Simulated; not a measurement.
# Dielectric function and optical constants of TiO2 (Rutile), part 2 of 2

Aim: the dielectric function of TiO2 (Rutile), and the optical constants that follow from it.

DFT, PBE, plane-wave PAW, default files, scalar-relativistic, independent-particle optical response without local fields.

So far. Step 2 (Ground state and bands): There is a gap, 1.90 eV on the path, so no carriers' term is needed. The cell is left with a pressure of 5.4 GPa and forces up to 0.10 eV/Å, as it stands unrelaxed at this level.

### Step 3. Spectrum (continued)

The reflectivity at normal incidence has structure finer than the step of the table below, so its rows give means over 0.5 eV, whole bins alone (the curve runs from 0 to 14 eV). Peaks (eV: height): E ∥ x or y 2.95: 42.2, 4.60: 41.3, 8.80: 49.6, 13.25: 14.7; E ∥ z 3.85: 45.3, 5.85: 29.4, 7.70: 54.0, 8.75: 61.6, 9.70: 65.4.

Table of reflectivity at normal incidence by photon energy; means over each step:

| photon energy (eV) | E ∥ x or y (%) | E ∥ z (%) |
| --- | --- | --- |
| 0.5 | 21.9 | 25.0 |
| 1.0 | 22.6 | 25.7 |
| 1.5 | 23.9 | 27.1 |
| 2.0 | 26.4 | 29.8 |
| 2.5 | 31.9 | 36.2 |
| 3.0 | 38.8 | 41.1 |
| 3.5 | 36.8 | 41.4 |
| 4.0 | 34.4 | 42.7 |
| 4.5 | 37.6 | 37.2 |
| 5.0 | 32.2 | 26.4 |
| 5.5 | 20.7 | 19.2 |
| 6.0 | 17.5 | 25.0 |
| 6.5 | 21.5 | 24.3 |
| 7.0 | 27.9 | 30.8 |
| 7.5 | 34.6 | 48.5 |
| 8.0 | 38.8 | 47.9 |
| 8.5 | 47.4 | 55.1 |
| 9.0 | 41.1 | 51.3 |
| 9.5 | 24.7 | 60.5 |
| 10.0 | 20.2 | 61.2 |
| 10.5 | 14.3 | 59.7 |
| 11.0 | 7.88 | 53.3 |
| 11.5 | 5.11 | 46.6 |
| 12.0 | 5.80 | 21.5 |
| 12.5 | 5.92 | 4.82 |
| 13.0 | 10.7 | 6.74 |
| 13.5 | 12.9 | 3.12 |

The loss function −Im 1/ε at q → 0 has structure finer than the step of the table below, so its rows give means over 0.5 eV, whole bins alone (the curve runs from 0 to 14 eV). Peaks (eV: height): E ∥ x or y 5.50: 0.258, 10.75: 0.876, 13.75: 0.697; E ∥ z 12.00: 2.57.

The loss function −Im 1/ε at q → 0 by energy loss; means over each step:

| energy loss (eV) | E ∥ x or y | E ∥ z |
| --- | --- | --- |
| 1.5 | 0 | 0 |
| 2.0 | 3.5e-4 | 2.2e-5 |
| 2.5 | 0.00473 | 0.00570 |
| 3.0 | 0.0388 | 0.0331 |
| 3.5 | 0.0660 | 0.0497 |
| 4.0 | 0.0937 | 0.0817 |
| 4.5 | 0.101 | 0.124 |
| 5.0 | 0.185 | 0.204 |
| 5.5 | 0.242 | 0.130 |
| 6.0 | 0.179 | 0.122 |
| 6.5 | 0.145 | 0.107 |
| 7.0 | 0.131 | 0.0718 |
| 7.5 | 0.132 | 0.0643 |
| 8.0 | 0.165 | 0.106 |
| 8.5 | 0.187 | 0.101 |
| 9.0 | 0.391 | 0.155 |
| 9.5 | 0.578 | 0.130 |
| 10.0 | 0.695 | 0.182 |
| 10.5 | 0.822 | 0.272 |
| 11.0 | 0.774 | 0.457 |
| 11.5 | 0.538 | 0.975 |
| 12.0 | 0.459 | 2.19 |
| 12.5 | 0.375 | 0.880 |
| 13.0 | 0.334 | 0.878 |
| 13.5 | 0.580 | 0.651 |

Values under 1 per cm are given as 1. Absorption coefficient against photon energy:

| photon energy (eV) | E ∥ x or y (1/cm) | E ∥ z (1/cm) |
| --- | --- | --- |
| 0.000 | 1 | 1 |
| 0.500 | 1 | 1 |
| 1.000 | 1 | 1 |
| 1.500 | 1 | 1 |
| 2.000 | 626 | 28.7 |
| 2.500 | 23168 | 37993 |
| 3.000 | 5.1e5 | 4.7e5 |
| 3.500 | 6.5e5 | 6.3e5 |
| 4.000 | 6.9e5 | 9.4e5 |
| 4.500 | 9.5e5 | 9.2e5 |
| 5.000 | 8.5e5 | 7.4e5 |
| 5.500 | 6.2e5 | 4.0e5 |
| 6.000 | 5.3e5 | 5.9e5 |
| 6.500 | 6.9e5 | 6.8e5 |
| 7.000 | 1.1e6 | 8.3e5 |
| 7.500 | 1.4e6 | 2.1e6 |
| 8.000 | 1.5e6 | 1.9e6 |
| 8.500 | 1.6e6 | 2.1e6 |
| 9.000 | 1.2e6 | 1.7e6 |
| 9.500 | 9.9e5 | 2.0e6 |
| 10.000 | 8.9e5 | 1.7e6 |
| 10.500 | 7.6e5 | 1.4e6 |
| 11.000 | 6.1e5 | 1.2e6 |
| 11.500 | 5.4e5 | 9.4e5 |
| 12.000 | 6.2e5 | 5.2e5 |
| 12.500 | 6.1e5 | 4.4e5 |
| 13.000 | 8.9e5 | 6.5e5 |
| 13.500 | 1.1e6 | 4.4e5 |
| 14.000 | 7.0e5 | 4.8e5 |

Optical constants at common wavelengths, from n + ik = √ε:

| wavelength (nm) | n xy | k xy | R (%) xy | 1/α xy | n z | k z | R (%) z | 1/α z |
| --- | --- | --- | --- | --- | --- | --- | --- | --- |
| 1550 | 2.79 | 0.000 | 22.2 | over 1 mm | 3.03 | 0.000 | 25.4 | over 1 mm |
| 1064 | 2.84 | 0.000 | 22.9 | over 1 mm | 3.09 | 0.000 | 26.1 | over 1 mm |
| 800 | 2.92 | 0.000 | 24.0 | over 1 mm | 3.19 | 0.000 | 27.3 | over 1 mm |
| 633 | 3.08 | 0.002 | 26.0 | 28 µm | 3.37 | 0.000 | 29.4 | 712 µm |
| 405 | 3.46 | 1.635 | 38.7 | 20 nm | 3.85 | 1.542 | 40.5 | 21 nm |
| 248 | 1.63 | 1.674 | 32.9 | 12 nm | 1.70 | 1.459 | 27.8 | 14 nm |
| 193 | 2.02 | 1.102 | 21.8 | 14 nm | 2.30 | 1.084 | 23.8 | 14 nm |

Rows near the edge hang on the gap, which this functional as a rule makes too small, and phonon-assisted absorption is left out.

Through 1 µm of it, D65 light comes out yellow (x = 0.508, y = 0.480; 35 % transmitted). A larger true gap would move the edge to shorter wavelengths and change the colour.

At 1064 nm the birefringence n(z) − n(x) is +0.251: the crystal is uniaxial positive at this level.

The f-sum over the summed bands holds 23.7 of the cell's 48 electrons outside the frozen cores. Up to 14 eV the strength has a mean oscillator energy of 5.7 eV, and these transitions give 88 % of ε∞ − 1 along x; the rest comes from higher ones.

### Step 4. Results

```yaml
gap_on_the_path: 1.90 eV
least_direct_gap_on_the_path: 1.90 eV
electronic_dielectric_constant_eps_infinity_mean_over_x_y_and_z_by_symmetry_where_fewer_were_run_independent_particles: 7.99
absorption_onset_first_axis_alpha_over_1e4_cm_minus1_or_the_direct_gap_if_that_lies_higher: 2.37 eV
main_peak_of_im_epsilon_first_axis: 2.99 eV
photocurrent_from_vertical_transitions_in_a_film_500_nm_thick_on_a_perfect_mirror_two_passes_am1p5g_no_front_reflection_all_carriers_collected: 9.41 mA/cm²
```

What this shows: At this level (PBE, independent particles) TiO2 has a mean ε∞ = 7.99 and n = 2.79 at 1550 nm (E ∥ x); absorption sets in near 2.4 eV, and Im ε peaks at 3.0 eV (E ∥ x). The gap on the path is direct, 1.90 eV. The absorption coefficient passes 10⁴ cm⁻¹ only at 2.37 eV, 0.47 eV above the least direct gap: the lowest transitions are weak or forbidden for this polarisation, or few states take part. Distinct maxima of Im ε, read by a parabola through the highest points, lie at 2.99 eV (13), 3.46 eV (12), 4.50 eV (11) and 7.54 eV (8.1) for E ∥ x or y. The static values by axis are 7.53 (xy), 8.90 (z). The f-sum over the summed bands holds 23.7 of the cell's 48 electrons outside the frozen cores. Up to 14 eV the strength has a mean oscillator energy of 5.7 eV, and these transitions give 88 % of ε∞ − 1 along x; the rest comes from higher ones. Through 1 µm of it, D65 light comes out yellow (x = 0.508, y = 0.480; 35 % transmitted). A larger true gap would move the edge to shorter wavelengths and change the colour. At 1064 nm the birefringence n(z) − n(x) is +0.251: the crystal is uniaxial positive at this level. Excitons and phonon-assisted transitions are missing, and so are local fields; PBE gaps are as a rule too small, which pulls the onset down and ε∞ up. In the base run ε includes the program's bounded estimate of what the bands above those summed add.

Computed beside measured:

```
                 quantity  measured              PBE
band gap (least gap) (eV)      3.03  1.90 (-1.13 eV)
```

Measured values from arxiv:1612.05679 (2016).

Verdict: The band gap is off by -1.13 eV: a clear miss. Local and semilocal functionals usually give gaps below the measured ones. Zero-point and thermal motion shift the measured gap. No cell relaxation is part of this session.

Wall times of the underlying runs (PBE, TiO2, 6 atoms, k-mesh 5×5×8, cutoff 420 eV), all on 4 threads of Intel Xeon Platinum 8488C (Sapphire Rapids), shared host:

| run | dense mesh | wall time |
| --- | --- | --- |
| SCF and bands | – | 2.5 s |
| SCF and optical response | 6×6×8 | 23 s |

[Logs are printed without paths, hosts, clocks, repeated set-up lines and the standing remarks that a program may print on its own settings, such as how far it seeks lower states.]

[Hosts, paths, dates, database ids (printed as entryN), source tags and the programs' standing remarks are cut or masked in the printed files.]
